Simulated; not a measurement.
# Cr2CuSe4: parallel and opposed starts

Does Cr2CuSe4 prefer parallel or opposed moments?

Program: an electronic-structure code. Level of theory: PBE with U = 3.5 eV on Cr d and U = 6 eV on Cu d; plane-wave spin-polarised DFT, collinear, default PAW files, self-consistent single point. Results are calculated unless marked as measured.

This is a report of a sequence of runs, with most program output left out.

## (1) The structure

Symmetry: Fd-3m, No. 227, cubic system. Conventional cell: a = 10.337 Å, b = 10.337 Å, c = 10.337 Å, α = 90.00°, β = 90.00°, γ = 90.00°. Nearest to Cr lie 6 Se at 2.51 Å. Nearest to Cu lie 4 Se at 2.37 Å. Nearest to Se lie 1 Cu at 2.37 Å and 3 Cr at 2.51 Å. Farther neighbours and most contacts between anions are not listed.

Structure file:

```cif
data_structure
_symmetry_space_group_name_H-M 'P 1'
_symmetry_Int_Tables_number 1
_cell_length_a 7.3094
_cell_length_b 7.3094
_cell_length_c 7.3094
_cell_angle_alpha 60.000
_cell_angle_beta 60.000
_cell_angle_gamma 60.000
_cell_volume 276.14
loop_
_atom_site_label
_atom_site_type_symbol
_atom_site_fract_x
_atom_site_fract_y
_atom_site_fract_z
_atom_site_occupancy
Cr1 Cr 0.12500 0.12500 0.12500 1
Cr2 Cr 0.62500 0.12500 0.12500 1
Cr3 Cr 0.12500 0.12500 0.62500 1
Cr4 Cr 0.12500 0.62500 0.12500 1
Cu5 Cu 0.75000 0.75000 0.75000 1
Cu6 Cu 0.50000 0.50000 0.50000 1
Se7 Se 0.88239 0.88239 0.88239 1
Se8 Se 0.89717 0.36761 0.36761 1
Se9 Se 0.88239 0.88239 0.35283 1
Se10 Se 0.36761 0.89717 0.36761 1
Se11 Se 0.35283 0.88239 0.88239 1
Se12 Se 0.36761 0.36761 0.36761 1
Se13 Se 0.88239 0.35283 0.88239 1
Se14 Se 0.36761 0.36761 0.89717 1
```

## (2) Start 1: ferro ++++++

The density is converged from the given moments; the state reached depends on that start.

All moments start parallel, the simplest order.

Input file input.yaml:

```yaml
crystal:
  lattice:
    - [0.0, 5.1685, 5.1685]
    - [5.1685, 0.0, 5.1685]
    - [5.1685, 5.1685, 0.0]
  atoms:
    - { symbol: Cr, position: [0.125, 0.125, 0.125], spin: 3.0 }
    - { symbol: Cr, position: [0.625, 0.125, 0.125], spin: 3.0 }
    - { symbol: Cr, position: [0.125, 0.125, 0.625], spin: 3.0 }
    - { symbol: Cr, position: [0.125, 0.625, 0.125], spin: 3.0 }
    - { symbol: Cu, position: [0.75, 0.75, 0.75], spin: 1.0 }
    - { symbol: Cu, position: [0.5, 0.5, 0.5], spin: 1.0 }
    - { symbol: Se, position: [0.88239, 0.88239, 0.88239] }
    - { symbol: Se, position: [0.89717, 0.36761, 0.36761] }
    - { symbol: Se, position: [0.88239, 0.88239, 0.35283] }
    - { symbol: Se, position: [0.36761, 0.89717, 0.36761] }
    - { symbol: Se, position: [0.35283, 0.88239, 0.88239] }
    - { symbol: Se, position: [0.36761, 0.36761, 0.36761] }
    - { symbol: Se, position: [0.88239, 0.35283, 0.88239] }
    - { symbol: Se, position: [0.36761, 0.36761, 0.89717] }
magnetization:
  spin_polarized: true
kpoints:
  mp_grid: { grid: [4, 4, 4] }
hamiltonian:
  xc: pbe
  hubbard:
    sites:
      - { species: Cr, l: d, u_eff: 3.5 }
      - { species: Cu, l: d, u_eff: 6.0 }
scf:
  occupations: { method: fermi_dirac, width: 0.1 }
checkpoint:
  write: ground.run
  compress: false
  write_wavefunctions: false
  write_every: 100000
```

Started as:

```
dft run input.yaml --threads 4 --pin off --max-ram 15360MiB --backend cpu --events-out ev --progress --plain --runs-dir out
```

The job ended after 16 s (4 threads of Arm Neoverse V2, shared host; peak memory 1.5 GiB; 62 s of CPU time).

Site moment by atom:

```csv
atom,site moment (μB)
Cr1,3.07
Cr2,3.07
Cr3,3.07
Cr4,3.07
Cu5,-0.07
Cu6,-0.07
Se7,-0.21
Se8,-0.21
Se9,-0.21
Se10,-0.21
Se11,-0.21
Se12,-0.21
Se13,-0.21
Se14,-0.21
```

The run ends ferromagnetic, with moments up to 3.07 μB; some typed moments fell under 0.15 μB.

## (3) Order 2, typed as antiferro ++−−+−

Opposed moments come next; the k mesh has the same density, so that energies compare.

The shells start from the occupation matrices of the lowest run so far, in the hope that the orders share one orbital state.

Input file input.yaml:

```yaml
crystal:
  lattice:
    - [0.0, 5.1685, 5.1685]
    - [5.1685, 0.0, 5.1685]
    - [5.1685, 5.1685, 0.0]
  atoms:
    - { symbol: Cr, position: [0.125, 0.125, 0.125], spin: 3.0 }
    - { symbol: Cr, position: [0.625, 0.125, 0.125], spin: 3.0 }
    - { symbol: Cr, position: [0.125, 0.125, 0.625], spin: -3.0 }
    - { symbol: Cr, position: [0.125, 0.625, 0.125], spin: -3.0 }
    - { symbol: Cu, position: [0.75, 0.75, 0.75], spin: 1.0 }
    - { symbol: Cu, position: [0.5, 0.5, 0.5], spin: -1.0 }
    - { symbol: Se, position: [0.88239, 0.88239, 0.88239] }
    - { symbol: Se, position: [0.89717, 0.36761, 0.36761] }
    - { symbol: Se, position: [0.88239, 0.88239, 0.35283] }
    - { symbol: Se, position: [0.36761, 0.89717, 0.36761] }
    - { symbol: Se, position: [0.35283, 0.88239, 0.88239] }
    - { symbol: Se, position: [0.36761, 0.36761, 0.36761] }
    - { symbol: Se, position: [0.88239, 0.35283, 0.88239] }
    - { symbol: Se, position: [0.36761, 0.36761, 0.89717] }
magnetization:
  spin_polarized: true
kpoints:
  mp_grid: { grid: [4, 4, 4] }
hamiltonian:
  xc: pbe
  hubbard:
    occupation_matrices:
      a0_more:
        matrix:
          - [0.5822, -0.0036, -0.0036, 0.0, -0.0072]
          - [-0.0036, 0.9807, 0.0011, -0.0063, -0.0011]
          - [-0.0036, 0.0011, 0.9807, 0.0063, -0.0011]
          - [0.0, -0.0063, 0.0063, 0.5822, 0.0]
          - [-0.0072, -0.0011, -0.0011, 0.0, 0.9807]
      a0_less:
        matrix:
          - [0.2567, -0.0004, -0.0004, 0.0, -0.0008]
          - [-0.0004, 0.0558, 0.0003, -0.0007, -0.0003]
          - [-0.0004, 0.0003, 0.0558, 0.0007, -0.0003]
          - [0.0, -0.0007, 0.0007, 0.2567, 0.0]
          - [-0.0008, -0.0003, -0.0003, 0.0, 0.0558]
      a1_more:
        matrix:
          - [0.5822, 0.0036, -0.0036, 0.0, 0.0072]
          - [0.0036, 0.9807, -0.0011, 0.0063, -0.0011]
          - [-0.0036, -0.0011, 0.9807, 0.0063, 0.0011]
          - [0.0, 0.0063, 0.0063, 0.5822, 0.0]
          - [0.0072, -0.0011, 0.0011, 0.0, 0.9807]
      a1_less:
        matrix:
          - [0.2567, 0.0004, -0.0004, 0.0, 0.0008]
          - [0.0004, 0.0558, -0.0003, 0.0007, -0.0003]
          - [-0.0004, -0.0003, 0.0558, 0.0007, 0.0003]
          - [0.0, 0.0007, 0.0007, 0.2567, 0.0]
          - [0.0008, -0.0003, 0.0003, 0.0, 0.0558]
      a2_more:
        matrix:
          - [0.5822, 0.0036, 0.0036, 0.0, -0.0072]
          - [0.0036, 0.9807, 0.0011, 0.0063, 0.0011]
          - [0.0036, 0.0011, 0.9807, -0.0063, 0.0011]
          - [0.0, 0.0063, -0.0063, 0.5822, 0.0]
          - [-0.0072, 0.0011, 0.0011, 0.0, 0.9807]
      a2_less:
        matrix:
          - [0.2567, 0.0004, 0.0004, 0.0, -0.0008]
          - [0.0004, 0.0558, 0.0003, 0.0007, 0.0003]
          - [0.0004, 0.0003, 0.0558, -0.0007, 0.0003]
          - [0.0, 0.0007, -0.0007, 0.2567, 0.0]
          - [-0.0008, 0.0003, 0.0003, 0.0, 0.0558]
      a3_more:
        matrix:
          - [0.5822, -0.0036, 0.0036, 0.0, 0.0072]
          - [-0.0036, 0.9807, -0.0011, -0.0063, 0.0011]
          - [0.0036, -0.0011, 0.9807, -0.0063, -0.0011]
          - [0.0, -0.0063, -0.0063, 0.5822, 0.0]
          - [0.0072, 0.0011, -0.0011, 0.0, 0.9807]
      a3_less:
        matrix:
          - [0.2567, -0.0004, 0.0004, 0.0, 0.0008]
          - [-0.0004, 0.0558, -0.0003, -0.0007, 0.0003]
          - [0.0004, -0.0003, 0.0558, -0.0007, -0.0003]
          - [0.0, -0.0007, -0.0007, 0.2567, 0.0]
          - [0.0008, 0.0003, -0.0003, 0.0, 0.0558]
      a4_more:
        matrix:
          - [0.9942, 0.0, 0.0, 0.0, 0.0]
          - [0.0, 0.9857, 0.0, 0.0, 0.0]
          - [0.0, 0.0, 0.9857, 0.0, 0.0]
          - [0.0, 0.0, 0.0, 0.9942, 0.0]
          - [0.0, 0.0, 0.0, 0.0, 0.9857]
      a4_less:
        matrix:
          - [0.9875, 0.0, 0.0, 0.0, 0.0]
          - [0.0, 0.9733, 0.0, 0.0, 0.0]
          - [0.0, 0.0, 0.9733, 0.0, 0.0]
          - [0.0, 0.0, 0.0, 0.9875, 0.0]
          - [0.0, 0.0, 0.0, 0.0, 0.9733]
      a5_more:
        matrix:
          - [0.9942, 0.0, 0.0, 0.0, 0.0]
          - [0.0, 0.9857, 0.0, 0.0, 0.0]
          - [0.0, 0.0, 0.9857, 0.0, 0.0]
          - [0.0, 0.0, 0.0, 0.9942, 0.0]
          - [0.0, 0.0, 0.0, 0.0, 0.9857]
      a5_less:
        matrix:
          - [0.9875, 0.0, 0.0, 0.0, 0.0]
          - [0.0, 0.9733, 0.0, 0.0, 0.0]
          - [0.0, 0.0, 0.9733, 0.0, 0.0]
          - [0.0, 0.0, 0.0, 0.9875, 0.0]
          - [0.0, 0.0, 0.0, 0.0, 0.9733]
    sites:
      - { site: 0, l: d, u_eff: 3.5, starting_ns: [{ spin: up, occupation_matrix: a0_more }, { spin: down, occupation_matrix: a0_less }] }
      - { site: 1, l: d, u_eff: 3.5, starting_ns: [{ spin: up, occupation_matrix: a1_more }, { spin: down, occupation_matrix: a1_less }] }
      - { site: 2, l: d, u_eff: 3.5, starting_ns: [{ spin: up, occupation_matrix: a2_less }, { spin: down, occupation_matrix: a2_more }] }
      - { site: 3, l: d, u_eff: 3.5, starting_ns: [{ spin: up, occupation_matrix: a3_less }, { spin: down, occupation_matrix: a3_more }] }
      - { site: 4, l: d, u_eff: 6.0, starting_ns: [{ spin: up, occupation_matrix: a4_more }, { spin: down, occupation_matrix: a4_less }] }
      - { site: 5, l: d, u_eff: 6.0, starting_ns: [{ spin: up, occupation_matrix: a5_less }, { spin: down, occupation_matrix: a5_more }] }
scf:
  occupations: { method: fermi_dirac, width: 0.1 }
  lower_state_search: "off"
checkpoint:
  write: ground.run
  compress: false
  write_wavefunctions: false
  write_every: 100000
```

The job ended after 76 s (4 threads; peak memory 2.1 GiB; 5 min of CPU time).

Site moment by atom:

```csv
atom,site moment (μB)
Cr1,2.99
Cr2,2.99
Cr3,-2.99
Cr4,-2.99
Cu5,0.00
Cu6,0.00
Se7,0.04
Se8,0.04
Se9,-0.04
Se10,-0.04
Se11,0.04
Se12,0.04
Se13,-0.04
Se14,-0.04
```

The run ends antiferromagnetic, with moments up to 2.99 μB; some typed moments fell under 0.15 μB, 26.2 meV an atom above the first run in free energy.

## (4) Start 3: ferri +++−+−

A self-consistent run from these starting moments shows which magnetic state they lead to.

To compare like with like, the orbital state of the lowest run so far is carried over.

Changes to input.yaml since step 3:

```diff
@@ -8,3 +8,3 @@
     - { symbol: Cr, position: [0.625, 0.125, 0.125], spin: 3.0 }
-    - { symbol: Cr, position: [0.125, 0.125, 0.625], spin: -3.0 }
+    - { symbol: Cr, position: [0.125, 0.125, 0.625], spin: 3.0 }
     - { symbol: Cr, position: [0.125, 0.625, 0.125], spin: -3.0 }
@@ -115,3 +115,3 @@
       - { site: 1, l: d, u_eff: 3.5, starting_ns: [{ spin: up, occupation_matrix: a1_more }, { spin: down, occupation_matrix: a1_less }] }
-      - { site: 2, l: d, u_eff: 3.5, starting_ns: [{ spin: up, occupation_matrix: a2_less }, { spin: down, occupation_matrix: a2_more }] }
+      - { site: 2, l: d, u_eff: 3.5, starting_ns: [{ spin: up, occupation_matrix: a2_more }, { spin: down, occupation_matrix: a2_less }] }
       - { site: 3, l: d, u_eff: 3.5, starting_ns: [{ spin: up, occupation_matrix: a3_less }, { spin: down, occupation_matrix: a3_more }] }
```

Run time: 81 s. Hardware: 4 threads; peak memory 2.1 GiB; 5.3 min of CPU time.

Site moment by atom:

```csv
atom,site moment (μB)
Cr1,3.03
Cr2,3.03
Cr3,3.03
Cr4,-2.96
Cu5,-0.04
Cu6,-0.04
Se7,-0.09
Se8,-0.09
Se9,-0.09
Se10,-0.18
Se11,-0.09
Se12,-0.09
Se13,-0.18
Se14,-0.09
```

The run ends ferrimagnetic, with moments up to 3.03 μB; some typed moments fell under 0.15 μB, 19.4 meV an atom above the first run in free energy.

## (5) Run 4 (ferri ++−−++)

To compare like with like, the orbital state of the lowest run so far is carried over.

Changes to input.yaml since step 4:

```diff
@@ -8,6 +8,6 @@
     - { symbol: Cr, position: [0.625, 0.125, 0.125], spin: 3.0 }
-    - { symbol: Cr, position: [0.125, 0.125, 0.625], spin: 3.0 }
+    - { symbol: Cr, position: [0.125, 0.125, 0.625], spin: -3.0 }
     - { symbol: Cr, position: [0.125, 0.625, 0.125], spin: -3.0 }
     - { symbol: Cu, position: [0.75, 0.75, 0.75], spin: 1.0 }
-    - { symbol: Cu, position: [0.5, 0.5, 0.5], spin: -1.0 }
+    - { symbol: Cu, position: [0.5, 0.5, 0.5], spin: 1.0 }
     - { symbol: Se, position: [0.88239, 0.88239, 0.88239] }
@@ -115,6 +115,6 @@
       - { site: 1, l: d, u_eff: 3.5, starting_ns: [{ spin: up, occupation_matrix: a1_more }, { spin: down, occupation_matrix: a1_less }] }
-      - { site: 2, l: d, u_eff: 3.5, starting_ns: [{ spin: up, occupation_matrix: a2_more }, { spin: down, occupation_matrix: a2_less }] }
+      - { site: 2, l: d, u_eff: 3.5, starting_ns: [{ spin: up, occupation_matrix: a2_less }, { spin: down, occupation_matrix: a2_more }] }
       - { site: 3, l: d, u_eff: 3.5, starting_ns: [{ spin: up, occupation_matrix: a3_less }, { spin: down, occupation_matrix: a3_more }] }
       - { site: 4, l: d, u_eff: 6.0, starting_ns: [{ spin: up, occupation_matrix: a4_more }, { spin: down, occupation_matrix: a4_less }] }
-      - { site: 5, l: d, u_eff: 6.0, starting_ns: [{ spin: up, occupation_matrix: a5_less }, { spin: down, occupation_matrix: a5_more }] }
+      - { site: 5, l: d, u_eff: 6.0, starting_ns: [{ spin: up, occupation_matrix: a5_more }, { spin: down, occupation_matrix: a5_less }] }
 scf:
```

It took 43 s on 4 threads; peak memory 2.2 GiB; 2.8 min of CPU time.

The run ends antiferromagnetic, with moments up to 2.99 μB; some typed moments fell under 0.15 μB, 26.2 meV an atom above the first run in free energy.

## (6) Start 5: ferri +++−−−

The shells start from the occupation matrices of the lowest run so far, in the hope that the orders share one orbital state.

Changes to input.yaml since step 5:

```diff
@@ -8,6 +8,6 @@
     - { symbol: Cr, position: [0.625, 0.125, 0.125], spin: 3.0 }
-    - { symbol: Cr, position: [0.125, 0.125, 0.625], spin: -3.0 }
+    - { symbol: Cr, position: [0.125, 0.125, 0.625], spin: 3.0 }
     - { symbol: Cr, position: [0.125, 0.625, 0.125], spin: -3.0 }
-    - { symbol: Cu, position: [0.75, 0.75, 0.75], spin: 1.0 }
-    - { symbol: Cu, position: [0.5, 0.5, 0.5], spin: 1.0 }
+    - { symbol: Cu, position: [0.75, 0.75, 0.75], spin: -1.0 }
+    - { symbol: Cu, position: [0.5, 0.5, 0.5], spin: -1.0 }
     - { symbol: Se, position: [0.88239, 0.88239, 0.88239] }
@@ -115,6 +115,6 @@
       - { site: 1, l: d, u_eff: 3.5, starting_ns: [{ spin: up, occupation_matrix: a1_more }, { spin: down, occupation_matrix: a1_less }] }
-      - { site: 2, l: d, u_eff: 3.5, starting_ns: [{ spin: up, occupation_matrix: a2_less }, { spin: down, occupation_matrix: a2_more }] }
+      - { site: 2, l: d, u_eff: 3.5, starting_ns: [{ spin: up, occupation_matrix: a2_more }, { spin: down, occupation_matrix: a2_less }] }
       - { site: 3, l: d, u_eff: 3.5, starting_ns: [{ spin: up, occupation_matrix: a3_less }, { spin: down, occupation_matrix: a3_more }] }
-      - { site: 4, l: d, u_eff: 6.0, starting_ns: [{ spin: up, occupation_matrix: a4_more }, { spin: down, occupation_matrix: a4_less }] }
-      - { site: 5, l: d, u_eff: 6.0, starting_ns: [{ spin: up, occupation_matrix: a5_more }, { spin: down, occupation_matrix: a5_less }] }
+      - { site: 4, l: d, u_eff: 6.0, starting_ns: [{ spin: up, occupation_matrix: a4_less }, { spin: down, occupation_matrix: a4_more }] }
+      - { site: 5, l: d, u_eff: 6.0, starting_ns: [{ spin: up, occupation_matrix: a5_less }, { spin: down, occupation_matrix: a5_more }] }
 scf:
```

Elapsed: 60 s, on 4 threads; peak memory 2.3 GiB; 3.9 min of CPU time.

The run ends ferrimagnetic, with moments up to 3.03 μB; some typed moments fell under 0.15 μB, 19.4 meV an atom above the first run in free energy.

## (7) The states side by side

Lowest of the starts tried; no proof of the ground state; magnetic atoms are those with over 0.25 μB in the lowest state with moments; «order kept» is no where a typed moment turned over or fell under 0.15 μB. Ranking, by row:

```csv
typed order,final state,order kept,energy over the lowest (meV an atom),energy (meV a magnetic atom),largest moment (μB),net moment (μB a cell),atoms
ferro ++++++,ferromagnetic,no,0,0,3.067,11.02,14
ferri +++---,ferrimagnetic,no,19.38,67.83,3.03,5.414,14
ferri +++-+-,ferrimagnetic,no,19.38,67.83,3.03,5.414,14
antiferro ++--+-,antiferromagnetic,no,26.23,91.8,2.994,0,14
ferri ++--++,antiferromagnetic,no,26.23,91.8,2.994,0,14
```

## (8) Results

* lowest state found: ferromagnetic (typed ferro ++++++)
* largest site moment in that state: 3.07 μB
* net moment a cell in that state: 11.0 μB
* next state: ferrimagnetic, 67.8 meV a magnetic atom higher

**Reading.** Of the runs that finished, the ferromagnetic state from the start «ferro ++++++» lies lowest, with moments up to 3.07 μB, 68 meV a magnetic atom below the next, a ferrimagnetic state.

To bear in mind: Only free energies at a smearing of 0.1 eV are compared; with states at the Fermi level the differences shift at zero width. Only 3 distinct end states were reached, which is no proof of the ground state: further patterns and wavevectors are not in the ranking. The cell is a database entry; whether it is the phase that this substance takes at low temperature was not checked, so the results belong to this structure alone. This state has no gap, for one spin at least. Whether the real crystal is a metal was not checked: correlation or a distortion that this level or cell lacks can open a gap in such compounds, and a U can create order in a metal.

[Logs and program files are shortened in this print: banners, set-up blocks, solver, clock and traceback lines can be left out without a mark of their own.]

[Logs are printed without paths, hosts, clocks, repeated set-up lines and the standing remarks that a program may print on its own settings, such as how far it seeks lower states.]

[Hosts, paths, dates, database ids (printed as entryN), source tags and the programs' standing remarks are cut or masked in the printed files.]

[Where a cell is said to come from a database of computed structures, the database is the Materials Project.]
